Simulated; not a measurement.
# AlN (P6_3mc): V_N, q = 0

Wanted: the geometry of V_N at charge 0 in AlN (P6_3mc), and the states that it brings. We take a cell of 72 host atoms with 1 N taken out.

Method: plane-wave PAW DFT, r2SCAN; relaxation and single points of a defect supercell.

**1. The structure**

The cell holds 71 atoms: 36 Al and 35 N. Cell: a = 9.459 Å, b = 9.459 Å, c = 10.106 Å, α = 90.0°, β = 90.0°, γ = 120.0°. It derives from AlN (space group P6_3mc). Nearest the centre at fractional (0.556, 0.444, 0.440): Al26 at 1.92 Å, Al57 at 1.92 Å, Al34 at 1.92 Å, Al33 at 1.93 Å, N63 at 3.11 Å, N32 at 3.11 Å, N39 at 3.11 Å, N28 at 3.11 Å.

Coordinates:

```xyz
71
Lattice="9.4594 0.0000 0.0000 -4.7297 8.1920 0.0000 0.0000 0.0000 10.1058" Properties=species:S:1:pos:R:3 pbc="T T T"
Al    1.5766    0.9102    2.5224
Al    0.0000    1.8205    5.0489
N     1.5766    0.9102    4.4506
N     0.0000    1.8205    1.9241
Al    1.5766    0.9102    7.5753
Al    0.0000    1.8205   10.1018
N     1.5766    0.9102    9.5035
N     0.0000    1.8205    6.9770
Al    0.0000    3.6409    2.5224
Al   -1.5766    4.5511    5.0489
N     0.0000    3.6409    4.4506
N    -1.5766    4.5511    1.9241
Al    0.0000    3.6409    7.5753
Al   -1.5766    4.5511   10.1018
N     0.0000    3.6409    9.5035
N    -1.5766    4.5511    6.9770
Al   -1.5766    6.3716    2.5224
Al   -3.1531    7.2818    5.0489
N    -1.5766    6.3716    4.4506
N    -3.1531    7.2818    1.9241
Al   -1.5766    6.3716    7.5753
Al   -3.1531    7.2818   10.1018
N    -1.5766    6.3716    9.5035
N    -3.1531    7.2818    6.9770
Al    4.7297    0.9102    2.5224
Al    3.1531    1.8205    5.0489
N     4.7297    0.9102    4.4506
N     3.1531    1.8205    1.9241
Al    4.7297    0.9102    7.5753
Al    3.1531    1.8205   10.1018
N     4.7297    0.9102    9.5035
N     3.1531    1.8205    6.9770
Al    3.1531    3.6409    2.5224
Al    1.5766    4.5511    5.0489
N     1.5766    4.5511    1.9241
Al    3.1531    3.6409    7.5753
Al    1.5766    4.5511   10.1018
N     3.1531    3.6409    9.5035
N     1.5766    4.5511    6.9770
Al    1.5766    6.3716    2.5224
Al    0.0000    7.2818    5.0489
N     1.5766    6.3716    4.4506
N     0.0000    7.2818    1.9241
Al    1.5766    6.3716    7.5753
Al    0.0000    7.2818   10.1018
N     1.5766    6.3716    9.5035
N     0.0000    7.2818    6.9770
Al    7.8828    0.9102    2.5224
Al    6.3062    1.8205    5.0489
N     7.8828    0.9102    4.4506
N     6.3062    1.8205    1.9241
Al    7.8828    0.9102    7.5753
Al    6.3062    1.8205   10.1018
N     7.8828    0.9102    9.5035
N     6.3062    1.8205    6.9770
Al    6.3062    3.6409    2.5224
Al    4.7297    4.5511    5.0489
N     6.3062    3.6409    4.4506
N     4.7297    4.5511    1.9241
Al    6.3062    3.6409    7.5753
Al    4.7297    4.5511   10.1018
N     6.3062    3.6409    9.5035
N     4.7297    4.5511    6.9770
Al    4.7297    6.3716    2.5224
Al    3.1531    7.2818    5.0489
N     4.7297    6.3716    4.4506
N     3.1531    7.2818    1.9241
Al    4.7297    6.3716    7.5753
Al    3.1531    7.2818   10.1018
N     4.7297    6.3716    9.5035
N     3.1531    7.2818    6.9770
```

Screening for the image-charge correction: ε∞ = (4.49, 4.49, 4.72), ε0 = (8.15, 8.15, 9.65), computed on the host (DFPT, PBEsol, on the r2SCAN cell), and a cell off the functional's own equilibrium shifts the ionic part.

The relaxed host is scaled by +1.5 % along all axes; the dielectric constants are those of the unstrained host.

The cell's shortest repeat is 9.5 Å.

Spin is on, and the cell's moment is fixed at 1 μB.

**2. Relaxing the atoms, r2SCAN**

Random displacements of about 0.05 Å break the site symmetry at the start, so that the relaxation can reach a distorted minimum if there is one. Forces are taken at one point at (¼, ¼, ¼). The electron count is odd, so at least one spin is unpaired; this run locks the moment at 1 μB.

File q0_M1.relax/input.yaml:

```yaml
crystal:
  lattice:
    - [3.15311967, 3.0e-08, 0.0]
    - [-1.57655986, 2.73068172, 0.0]
    - [0.0, 0.0, 5.05291244]
  atoms:
    - { symbol: Al, position: [0.66666667, 0.33333333, 0.49920333] }
    - { symbol: Al, position: [0.33333333, 0.66666667, 0.99920333] }
    - { symbol: "N", position: [0.66666667, 0.33333333, 0.88079667] }
    - { symbol: "N", position: [0.33333333, 0.66666667, 0.38079667] }
  supercell: [3, 3, 2]
  defects: [{ vacancy: 34 }]
basis:
  ecutwfc: 500
  xc_grid: 2
hamiltonian:
  xc: r2scan
  pseudopotentials: { kind: paw, paw: { folder: soft_1 } }
kpoints:
  mp_grid: { grid: [1, 1, 1], shift: [0.25, 0.25, 0.25] }
magnetization:
  spin_polarized: true
  initial_magnetization: 1
  spin_locking: { lock_magnetization: hard }
scf:
  occupations: { method: fixed }
  max_iter: 80
output:
  forces: true
  charged_corrections: { epsilon: [4.49, 4.49, 4.72], static_epsilon: [8.15, 8.15, 9.65] }
relax:
  f_tol: 0.02
  max_steps: 80
  random_displacement: { amplitude: 0.05, seed: 6018 }
checkpoint:
  write: "../q0_M1.relax.run"
  compress: false
  write_wavefunctions: true
  write_every: 100000
```

Started as:

```
$ dft run input.yaml --threads 4 --pin off --max-ram 7536MiB --backend cpu --events-out ev --progress --plain --runs-dir out
```

Numbers of over 12 decimals in the logs are rounded to 6 here.

The log of the run:

```text
[... repeated set-up lines and file paths are left out, and long positions are rounded to six places ...]
Warning: This run holds its total moment fixed (magnetization.spin_locking.lock_magnetization: hard) and mixes its density by anderson or broyden (scf.mixing.algorithm, typed or taken by auto). [...]
Engine: dft, aarch64-unknown-linux-gnu
Pseudopotentials: kind: paw
Pseudopotential: Al, paw, valence charge 3, recommended cutoff 500 eV (meta_gga), soft_1/Al.paw
Pseudopotential: N, paw, valence charge 5, recommended cutoff 500 eV (meta_gga), soft_1/N.paw
Functional definition: r2SCAN
  parameter k0 = 0.174
  parameter k1 = 0.065
  parameter a1 = 4.9479
  exchange = r2scan_x(k0 = k0, k1 = k1, a1 = a1)
  correlation = r2scan_c
Crystal: 71 atoms, lattice volume = 783.115 Å³
Basis set: ecut = 500 eV, 19945 PW (Γ), exchange–correlation on 144×144×150 points (8 copies of the dense FFT grid, shifted against one another)
Bands: 213, of which v1, the nominal top of the filled ones, is band 142 counted from 1 (141 counted from 0)
Symmetry: 1 space group operations
k-points: 1
Non-local potential: Al, projectors of the file, l = 0: 2, l = 1: 2, l = 2: 1
Non-local potential: N, projectors of the file, l = 0: 2, l = 1: 2, l = 2: 1
PAW form: soft (Blöchl's): semilocal exchange-correlation on the pseudo side does not see the compensation charge
PAW frozen core: Al, regenerated for the run's functional (the file was generated under x = pbe(κ = 0.804, μ = 0.219515), c = pbe(β = 0.066725))
PAW frozen core: N, regenerated for the run's functional (the file was generated under x = pbe(κ = 0.804, μ = 0.219515), c = pbe(β = 0.066725))
PAW one-centre angular grid: Al, 302 points (default); XC on 160 Gauss nodes
PAW one-centre angular grid: N, 302 points (default); XC on 160 Gauss nodes
Initial density: superposition of atomic densities (chi_scale 0.1, normalization cell, long waves kept (reshape's long-wave potential 0.22 eV rms))
Starting moments: Σ|m| = 1 μB on 71 of 71 sites
Initial wavefunctions: pseudopotential atomic-orbital guess
Functional: x = r2scan, c = r2scan; τ floored in thin density (d = 2e-4 eV/Å³)
SCF iter   1: F=—  HF=-33065.287682 eV  |F-HF|=—  |Δ(HF+E_count)|=         —  Δρ=6.29e-2 (↑6.24e-2 ↓6.29e-2)  dr2=1.56e2  dr2_τ=4.38e0  dr2_m=4.19e-2  M=1.000 μB ∫|m|=1.005 μB  β_m=1.20  ethr=3.10e-3  ⟨swp⟩=5.0  Hψ=1326  notcnv=0  defer=138
preconditioner: auto → Resta (q_TF=auto, 2.303 Å⁻¹)  ε∞=3.3  [insulator: Δε(μ)=0.142 eV  Ē_g=14.706 eV  n_scr=162 (ndim 8)  ℏωp=22.3 eV  f_vac=0.000  ε∞_Penn≈3.3]
spin=Collinear: Resta preconditioning applied to the charge; magnetization (m = ρ↑ − ρ↓) channel mixes plain (no charge-response kernel on spin).
SCF iter   2: F=—  HF=-33034.730509 eV  |F-HF|=—  |Δ(HF+E_count)|=    3.06e1  Δρ=3.20e-2 (↑3.20e-2 ↓3.19e-2)  dr2=4.03e1  dr2_τ=3.61e-1  dr2_m=3.06e-3  M=1.000 μB ∫|m|=1.136 μB  β_m=1.20  ethr=3.10e-3  ⟨swp⟩=3.0  Hψ=737  notcnv=0  defer=139  κ⁻¹=1.0e0(r=1)
SCF iter   3: F=—  HF=-33031.613694 eV  |F-HF|=—  |Δ(HF+E_count)|=    3.12e0  Δρ=1.70e-2 (↑1.69e-2 ↓1.70e-2)  dr2=5.77e0  dr2_τ=5.61e-2  dr2_m=3.69e-4  M=1.000 μB ∫|m|=1.218 μB  β_m=1.20  ethr=3.10e-3  ⟨swp⟩=2.5  Hψ=652  notcnv=0  defer=139  κ⁻¹=5.8e-2(r=2)
SCF iter   4: F=—  HF=-33032.209280 eV  |F-HF|=—  |Δ(HF+E_count)|=   5.96e-1  Δρ=1.11e-2 (↑1.11e-2 ↓1.10e-2)  dr2=2.02e0  dr2_τ=2.72e-2  dr2_m=1.31e-4  M=1.000 μB ∫|m|=1.205 μB  β_m=1.20  ethr=2.04e-3  ⟨swp⟩=2.0  Hψ=450  notcnv=0  defer=138  κ⁻¹=6.7e-3(r=3)
SCF iter   5: F=—  HF=-33032.377335 eV  |F-HF|=—  |Δ(HF+E_count)|=   1.68e-1  Δρ=1.22e-3 (↑1.22e-3 ↓1.20e-3)  dr2=2.64e-2  dr2_τ=7.05e-4  dr2_m=1.23e-4  M=1.000 μB ∫|m|=1.168 μB  β_m=1.20  ethr=7.15e-4  ⟨swp⟩=2.0  Hψ=302  notcnv=0  defer=138  κ⁻¹=4.1e-5(r=4)
SCF iter   6: F=—  HF=-33032.383095 eV  |F-HF|=—  |Δ(HF+E_count)|=   5.76e-3  Δρ=6.97e-4 (↑6.89e-4 ↓6.97e-4)  dr2=9.08e-3  dr2_τ=1.50e-4  dr2_m=9.93e-5  M=1.000 μB ∫|m|=1.166 μB  β_m=1.20  ethr=9.33e-6  ⟨swp⟩=3.0  Hψ=587  notcnv=0  defer=139  κ⁻¹=2.4e-5(r=5)
SCF iter   7: F=—  HF=-33032.384173 eV  |F-HF|=—  |Δ(HF+E_count)|=   1.08e-3  Δρ=2.55e-4 (↑2.55e-4 ↓2.23e-4)  dr2=1.74e-3  dr2_τ=1.17e-5  dr2_m=2.28e-5  M=1.000 μB ∫|m|=1.163 μB  β_m=1.20  ethr=3.21e-6  ⟨swp⟩=2.0  Hψ=577  notcnv=0  defer=139  κ⁻¹=8.1e-6(r=6)
SCF iter   8: F=—  HF=-33032.384387 eV  |F-HF|=—  |Δ(HF+E_count)|=   2.14e-4  Δρ=1.84e-4 (↑1.84e-4 ↓1.48e-4)  dr2=1.16e-3  dr2_τ=3.16e-6  dr2_m=7.86e-6  M=1.000 μB ∫|m|=1.161 μB  β_m=1.20  ethr=6.16e-7  ⟨swp⟩=2.0  Hψ=511  notcnv=0  defer=139  κ⁻¹=1.5e-6(r=7)
SCF iter   9: F=—  HF=-33032.384291 eV  |F-HF|=—  |Δ(HF+E_count)|=   9.65e-5  Δρ=9.45e-5 (↑9.00e-5 ↓9.45e-5)  dr2=3.98e-4  dr2_τ=1.93e-6  dr2_m=8.99e-7  M=1.000 μB ∫|m|=1.161 μB  β_m=1.20  ethr=4.10e-7  ⟨swp⟩=2.5  Hψ=512  notcnv=0  defer=139  κ⁻¹=4.4e-7(r=8)
SCF iter  10: F=—  HF=-33032.384270 eV  |F-HF|=—  |Δ(HF+E_count)|=   2.07e-5  Δρ=4.75e-5 (↑4.75e-5 ↓4.26e-5)  dr2=4.00e-5  dr2_τ=5.38e-7  dr2_m=7.15e-6  M=1.000 μB ∫|m|=1.160 μB  β_m=1.20  ethr=1.41e-7  ⟨swp⟩=2.5  Hψ=542  notcnv=0  defer=139  κ⁻¹=4.7e-7(r=8)
SCF iter  11: F=—  HF=-33032.384381 eV  |F-HF|=—  |Δ(HF+E_count)|=   1.11e-4  Δρ=4.20e-5 (↑4.20e-5 ↓1.85e-5)  dr2=3.10e-5  dr2_τ=1.51e-7  dr2_m=3.93e-6  M=1.000 μB ∫|m|=1.161 μB  β_m=1.20  ethr=3.53e-9  ⟨swp⟩=5.0  Hψ=1219  notcnv=0  κ⁻¹=3.0e-6(r=8)
SCF iter  12: F=—  HF=-33032.384414 eV  |F-HF|=—  |Δ(HF+E_count)|=   3.37e-5  Δρ=3.52e-5 (↑3.52e-5 ↓1.47e-5)  dr2=2.34e-5  dr2_τ=8.00e-8  dr2_m=2.31e-6  M=1.000 μB ∫|m|=1.161 μB  β_m=1.20  ethr=1.10e-8  ⟨swp⟩=3.0  Hψ=576  notcnv=0  defer=139  κ⁻¹=2.6e-7(r=8)
SCF iter  13: F=—  HF=-33032.384445 eV  |F-HF|=—  |Δ(HF+E_count)|=   3.11e-5  Δρ=1.85e-5 (↑1.85e-5 ↓1.26e-5)  dr2=8.00e-6  dr2_τ=4.82e-8  dr2_m=3.79e-7  M=1.000 μB ∫|m|=1.161 μB  β_m=1.20  ethr=3.53e-9  ⟨swp⟩=2.0  Hψ=1230  notcnv=0  κ⁻¹=2.9e-5(r=8)
SCF iter  14: F=-33032.384449 eV  HF=-33032.384450 eV  |F-HF|=5.83e-7  |Δ(HF+E_count)|=   4.39e-6  Δρ=8.84e-6 (↑8.84e-6 ↓8.49e-6)  dr2=2.22e-6  dr2_τ=1.59e-8  dr2_m=1.59e-8  M=1.000 μB ∫|m|=1.161 μB  ethr=2.83e-9  ⟨swp⟩=4.0  Hψ=1213  notcnv=0
SCF 1 converged in 14 iterations: F = -33032.384449 eV  dr2 = 2.22e-6
  greatest PAW one-centre occupation: 0.804 electrons in one spin orbital (limit 2), on the N atom at site 65 (counted from 0), in its partial waves of l = 0
relax step   1: F+E_penalty+E_count = -33032.38444928 eV  Δ(F+E_penalty+E_count) = +0.000e0 eV  max|allowed force component| = 1.528e0 eV/Å  Δτ_max = 0.0000 Å  (14 SCF iters, dr2 threshold 1.00e-5 eV, accepted)
[... the SCF cycles and remarks between the steps are left out from here to the last step ...]
[...]
relax step   7: F+E_penalty+E_count = -33034.13794267 eV  Δ(F+E_penalty+E_count) = +3.509e-3 eV  max|allowed force component| = 1.129e-1 eV/Å  Δτ_max = 0.0251 Å  (10 SCF iters, rejected (line search))
SCF iter   1: F=—  HF=-33034.142810 eV  |F-HF|=—  |Δ(HF+E_count)|=         —  Δρ=4.22e-4 (↑4.22e-4 ↓3.59e-4)  dr2=4.81e-3  dr2_τ=4.20e-3  dr2_m=8.92e-5  M=1.000 μB ∫|m|=1.205 μB  β_m=1.20  ethr=1.67e-5  ⟨swp⟩=5.0  Hψ=834  notcnv=0  defer=139
SCF iter   2: F=—  HF=-33034.142624 eV  |F-HF|=—  |Δ(HF+E_count)|=   1.86e-4  Δρ=3.12e-4 (↑3.12e-4 ↓2.77e-4)  dr2=2.84e-3  dr2_τ=9.26e-6  dr2_m=1.58e-5  M=1.000 μB ∫|m|=1.205 μB  β_m=1.20  ethr=1.70e-6  ⟨swp⟩=2.0  Hψ=659  notcnv=0  defer=139  κ⁻¹=1.0e0(r=1)
SCF iter   3: F=—  HF=-33034.142336 eV  |F-HF|=—  |Δ(HF+E_count)|=   2.88e-4  Δρ=1.65e-4 (↑1.65e-4 ↓1.64e-4)  dr2=8.74e-4  dr2_τ=3.49e-6  dr2_m=5.45e-7  M=1.000 μB ∫|m|=1.204 μB  β_m=1.20  ethr=1.00e-6  ⟨swp⟩=2.0  Hψ=509  notcnv=0  defer=136  κ⁻¹=1.5e-1(r=2)
SCF iter   4: F=—  HF=-33034.142291 eV  |F-HF|=—  |Δ(HF+E_count)|=   4.48e-5  Δρ=8.53e-5 (↑6.13e-5 ↓8.53e-5)  dr2=1.57e-4  dr2_τ=6.86e-7  dr2_m=3.12e-6  M=1.000 μB ∫|m|=1.204 μB  β_m=1.20  ethr=3.09e-7  ⟨swp⟩=2.0  Hψ=509  notcnv=0  defer=135  κ⁻¹=9.9e-3(r=3)
SCF iter   5: F=—  HF=-33034.142398 eV  |F-HF|=—  |Δ(HF+E_count)|=   1.06e-4  Δρ=1.89e-5 (↑1.76e-5 ↓1.89e-5)  dr2=8.40e-6  dr2_τ=6.86e-8  dr2_m=1.77e-7  M=1.000 μB ∫|m|=1.204 μB  β_m=1.20  ethr=5.55e-8  ⟨swp⟩=3.0  Hψ=547  notcnv=0  defer=135  κ⁻¹=4.9e-4(r=4)
SCF iter   6: F=—  HF=-33034.141884 eV  |F-HF|=—  |Δ(HF+E_count)|=   5.14e-4  Δρ=1.03e-5 (↑1.00e-5 ↓1.03e-5)  dr2=2.65e-6  dr2_τ=1.74e-8  dr2_m=3.83e-8  M=1.000 μB ∫|m|=1.204 μB  β_m=1.20  ethr=2.97e-9  ⟨swp⟩=3.0  Hψ=537  notcnv=0  defer=134  κ⁻¹=2.6e-4(r=5)
SCF iter   7: F=—  HF=-33034.141885 eV  |F-HF|=—  |Δ(HF+E_count)|=   1.28e-6  Δρ=4.45e-6 (↑4.36e-6 ↓4.45e-6)  dr2=5.29e-7  dr2_τ=3.71e-9  dr2_m=1.08e-8  M=1.000 μB ∫|m|=1.204 μB  β_m=1.20  ethr=9.37e-10  ⟨swp⟩=2.5  Hψ=506  notcnv=0  defer=134  κ⁻¹=4.2e-5(r=6)
SCF iter   8: F=—  HF=-33034.141885 eV  |F-HF|=—  |Δ(HF+E_count)|=   4.85e-7  Δρ=1.57e-6 (↑1.56e-6 ↓1.57e-6)  dr2=5.07e-8  dr2_τ=4.70e-10  dr2_m=2.26e-9  M=1.000 μB ∫|m|=1.204 μB  β_m=1.20  ethr=3.53e-11  ⟨swp⟩=2.0  Hψ=1288  notcnv=0  κ⁻¹=8.5e-6(r=7)
SCF iter   9: F=-33034.141885 eV  HF=-33034.141885 eV  |F-HF|=1.25e-8  |Δ(HF+E_count)|=   4.84e-8  Δρ=8.83e-7 (↑8.83e-7 ↓8.70e-7)  dr2=1.79e-8  dr2_τ=1.39e-10  dr2_m=2.22e-10  M=1.000 μB ∫|m|=1.204 μB  ethr=1.79e-11  ⟨swp⟩=4.0  Hψ=932  notcnv=0
SCF 8 converged in 9 iterations: F = -33034.141885 eV  dr2 = 1.79e-8
relax step   8: F+E_penalty+E_count = -33034.14188539 eV  Δ(F+E_penalty+E_count) = -4.341e-4 eV  max|allowed force component| = 5.552e-3 eV/Å  Δτ_max = 0.0074 Å  (9 SCF iters, accepted)
NSCF: frozen V_eff on 1 k-points
the band table was solved once a step of the walk had ended and its energy, with any forces and stress, was formed, with the checks that follow a solve (2371 applications of the Hamiltonian). They found nothing against the state; [...]
iter 1 solved again at ethr=6.34e-12 eV; its pass at ethr=3.10e-3 eV (dr2=1.79e-8 eV) is discarded
SCF iter   1: F=—  HF=-33034.141885 eV  |F-HF|=—  |Δ(HF+E_count)|=         —  Δρ=8.83e-7 (↑8.83e-7 ↓8.70e-7)  dr2=1.79e-8  dr2_τ=1.39e-10  dr2_m=2.23e-10  M=1.000 μB ∫|m|=1.204 μB  β_m=1.20  ethr=6.34e-12  ⟨swp⟩=1.0  Hψ=1182  notcnv=0
SCF iter   2: F=-33034.141885 eV  HF=-33034.141885 eV  |F-HF|=7.76e-9  |Δ(HF+E_count)|=   8.11e-9  Δρ=6.59e-7 (↑6.59e-7 ↓6.48e-7)  dr2=1.03e-8  dr2_τ=7.06e-11  dr2_m=4.42e-11  M=1.000 μB ∫|m|=1.204 μB  ethr=6.33e-12  ⟨swp⟩=3.0  Hψ=720  notcnv=0
SCF 9 converged in 2 iterations: F = -33034.141885 eV  dr2 = 1.03e-8
NSCF: frozen V_eff on 1 k-points
the band table was solved once a step of the walk had ended and its energy, with any forces and stress, was formed, with the checks that follow a solve (1542 applications of the Hamiltonian). They found nothing against the state; [...]
SCF converged after 2 iterations
Stability not checked: this state was not tested for a lower state beside it, because the mixer in use, unlike msr1, does not test its closes by its own steps (another_mixer; see scf.mixing.algorithm and scf.lower_state_search)
Magnetization: 1.0000 μB (142.0000 up, 141.0000 down)
Absolute magnetization: 1.2113 μB (∫|ρ↑−ρ↓|, with the PAW one-centre terms)
Spin contamination: 0.0180 ħ² per cell (⟨S²⟩ above its minimum at these occupations)
Per-site moments (μB) at R_I (Å): [(6.133873030934574e-6, 0.789195), (-0.000208179, 0.787577), (0.024163, 0.780007), [... 68 left out ...]
Free energy (F): -33034.141885 eV
Harris-Foulkes:  -33034.141885 eV  (|F-HF|=7.76e-9)
Internal energy: -33034.141885 eV  (E = F + TS)
E sigma→0 (E₀):  -33034.141885 eV
Fermi energy:    9.523861 (↑ 9.523861, ↓ 6.983119) eV
--- Per-component energies (eV) ---
  E_band       = 283.930488
  E_kinetic    = 5473.761077
  E_local      = -7755.705782  (includes V_loc(G=0)·N_el)
  E_nonlocal   = 1522.537190
  E_hartree    = 2901.086962
  E_xc         = -3383.188585
  E_vxc        = -4128.446841  (∫ρ·V_xc dr)
  E_paw        = -21637.469836  (= ΣΔE_a)
  E_vpaw       = -851.352760  (= ΣTr[D̂ρ^β])
  E_aug_tail   = 0.000127  (compensation charges beyond the density's cutoff)
  E_vtau       = 220.963601  (kinetic-family band-sum trace: ∫τ·v_τ [+ j·A + Jᵃ·Aᵃ] dr)
  E_ewald      = -10151.964378
  E_core_change = -3.198660  (= ΣΔE_core)
  E_smearing   = -0.000000  (= −TS)
  E_closure    = 0.000000  (closes the sum)
  Σ components = -33034.141885   (vs F -33034.141885, Δ=0.00e0)
--- Forces (eV/Å), atoms counted from 1 ---
  atom   1  Al     0.00034248     0.00236880    -0.00029736
  atom   2  Al    -0.00060792    -0.00197326    -0.00154163
  [... 23 atoms left out ...]
  atom  26  Al    -0.00112737    -0.00503280    -0.00271714
  [... 1 atom left out ...]
  atom  28  N      0.00150125     0.00060077     0.00109863
  [... 3 atoms left out ...]
  atom  32  N     -0.00019841    -0.00099920    -0.00041964
  atom  33  Al    -0.00026623     0.00080340    -0.00428101
  atom  34  Al     0.00077050     0.00439828     0.00324393
  atom  35  N      0.00137720    -0.00164022     0.00198352
  [... 3 atoms left out ...]
  atom  39  N      0.00201770    -0.00181800    -0.00395972
  [... 17 atoms left out ...]
  atom  57  Al    -0.00558948     0.00142115    -0.00231298
  [... 1 atom left out ...]
  atom  59  N      0.00126868    -0.00209259     0.00189875
  [... 3 atoms left out ...]
  atom  63  N      0.00267687    -0.00060617     0.00129258
  [... 8 atoms left out ...]
  max |Σ_I F_I| component: 2.74e-2 eV/Å
--- Band table (eV) ---
  k-point 0 ↑: bands = ["-9.0451", "-8.7573", "-8.7344", "-8.6090", [... 205 left out ...] "16.8546", "16.8633", "16.8870", "17.1048"]
  k-point 0 ↓: bands = ["-9.0354", "-8.7497", "-8.7171", "-8.6020", [... 205 left out ...] "16.8720", "16.8894", "16.9266", "17.1527"]
--- Relaxed structure (8 steps of the walk, 6 accepted, 0 SCFs on fresh bases) ---
  F+E_penalty+E_count = -33034.14188539 eV   max|allowed force component| = 5.552e-3 eV/Å
  atoms:
    - { symbol: Al, position: [0.222780, 0.111555, 0.250851] }
    - { symbol: Al, position: [0.109975, 0.220741, 0.500499] }
    [... 23 atoms left out ...]
    - { symbol: Al, position: [0.433936, 0.222116, 0.505774] }
    [... 1 atom left out ...]
    - { symbol: N, position: [0.447364, 0.226003, 0.193406] }
    [... 3 atoms left out ...]
    - { symbol: N, position: [0.441889, 0.217552, 0.695308] }
    - { symbol: Al, position: [0.567152, 0.451627, 0.248561] }
    - { symbol: Al, position: [0.437338, 0.543246, 0.503481] }
    - { symbol: N, position: [0.446519, 0.554429, 0.191921] }
    [... 3 atoms left out ...]
    - { symbol: N, position: [0.442888, 0.555001, 0.693559] }
    [... 17 atoms left out ...]
    - { symbol: Al, position: [0.779324, 0.557670, 0.491655] }
    [... 1 atom left out ...]
    - { symbol: N, position: [0.786168, 0.559028, 0.184651] }
    [... 3 atoms left out ...]
    - { symbol: N, position: [0.774401, 0.553179, 0.685124] }
    [... 8 atoms left out ...]
```

It took 4.6 min on 4 threads of Arm Neoverse V1, shared host; peak memory 2.7 GiB.

Relaxation path:

| step | energy less that of the first step (eV) | largest force component (eV/Å) |
| --- | --- | --- |
| 1 | 0.0000 | 1.5282 |
| 2 | -1.1954 | 1.0095 |
| 3 | -1.7330 | 0.2782 |
| 4 | -1.7146 | 0.4988 |
| 5 | -1.7553 | 0.0446 |
| 6 | -1.7570 | 0.0323 |
| 7 | -1.7535 | 0.1129 |
| 8 | -1.7574 | 0.0056 |

Relaxation steps 4, 7 were tried and not accepted.

The atoms that moved most (Å, from the sites as typed, ahead of the random displacement, the mean shift of all atoms taken out):

| atom | dx | dy | dz | length |
| --- | --- | --- | --- | --- |
| Al26 | -0.100 | 0.005 | 0.058 | 0.115 |
| Al34 | -0.010 | -0.095 | 0.035 | 0.102 |
| Al33 | 0.075 | 0.064 | -0.015 | 0.100 |
| N59 | 0.062 | 0.034 | -0.063 | 0.094 |
| Al57 | 0.004 | 0.023 | -0.085 | 0.088 |
| N63 | -0.021 | -0.014 | -0.058 | 0.063 |
| N27 | -0.045 | 0.029 | 0.019 | 0.056 |
| N32 | -0.003 | -0.033 | 0.045 | 0.056 |

The largest force component ends at 0.0056 eV/Å, within the tolerance of 0.02 eV/Å. The energy fell by 1.76 eV, counted from the randomly displaced start.

Neighbours of the ideal centre at the end:

| atom | distance (Å) |
| --- | --- |
| Al34 | 1.891 |
| Al57 | 1.905 |
| Al26 | 1.940 |
| Al33 | 1.941 |
| N63 | 3.055 |
| N28 | 3.071 |
| N35 | 3.086 |
| N42 | 3.109 |
| N27 | 3.111 |
| Al36 | 3.113 |
| N39 | 3.145 |
| N58 | 3.160 |

(Part 1 of 2 ends here.)

[Logs are printed without paths, hosts, clocks, repeated set-up lines and the standing remarks that a program may print on its own settings, such as how far it seeks lower states.]

[Hosts, paths, dates, database ids (printed as entryN), source tags and the programs' standing remarks are cut or masked in the printed files.]

[A defect's name tells the site on which it was built; relaxed atoms can leave that site.]

[For some hosts the program warned that the k-mesh of the response run may be too coarse for force constants and the static dielectric constant; such warnings are not shown here.]
